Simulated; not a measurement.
# Direct or indirect: MoSe2 (P6_3/mmc)

```
Mo Se
1.0
     3.28800    0.00000    0.00000
    -1.64400    2.84749    0.00000
     0.00000    0.00000   12.90000
Mo Se
2 4
Direct
  0.66667 0.33333 0.75000
  0.33333 0.66667 0.25000
  0.66667 0.33333 0.37500
  0.33333 0.66667 0.87500
  0.66667 0.33333 0.12500
  0.33333 0.66667 0.62500
```

Method: PBE, independent particles, without spin-orbit coupling, line width 0.1 eV (Gaussian). The band structure gives a fundamental gap of 0.89 eV. The spectrum of vertical transitions near the edge:

```csv
E (eV),"Im ε, E ∥ xy","Im ε, E ∥ z"
0.42,0.00,0.00
0.54,0.00,0.00
0.66,0.00,0.00
0.78,0.00,0.00
0.90,0.00,0.00
1.02,0.00,0.00
1.14,0.00,0.00
1.26,0.14,0.00
1.38,1.89,0.00
1.50,5.90,0.00
1.62,8.27,0.01
1.74,8.15,0.02
1.86,7.87,0.03
1.98,8.08,0.12
2.10,10.31,1.19
2.22,17.14,4.08
2.34,23.75,7.34
2.46,26.24,7.97
2.58,25.65,6.23
```

(1) Is the gap direct or indirect, and about where do vertical transitions set in?

Results:

(1) Indirect, by the band path, whose least direct gap is 1.38 eV. The curves fit this: they stay near zero above 0.89 eV and rise only from about 1.4 eV, though a forbidden direct transition would look alike. Lines are broadened by 0.1 eV, which spreads the edge, and phonons, which would give weak absorption from the fundamental gap up, are left out.

Measured cost of the runs behind these results (PBE, MoSe2, 6 atoms, k-mesh 8×8×2, cutoff 420 eV), all on 4 threads of Arm Neoverse V2, shared host:

| run | dense mesh | wall time |
| --- | --- | --- |
| SCF and bands | – | 4.9 s |
| SCF and optical response | 9×9×2 | 2.3 min |

[Logs are printed without paths, hosts, clocks, repeated set-up lines and the standing remarks that a program may print on its own settings, such as how far it seeks lower states.]
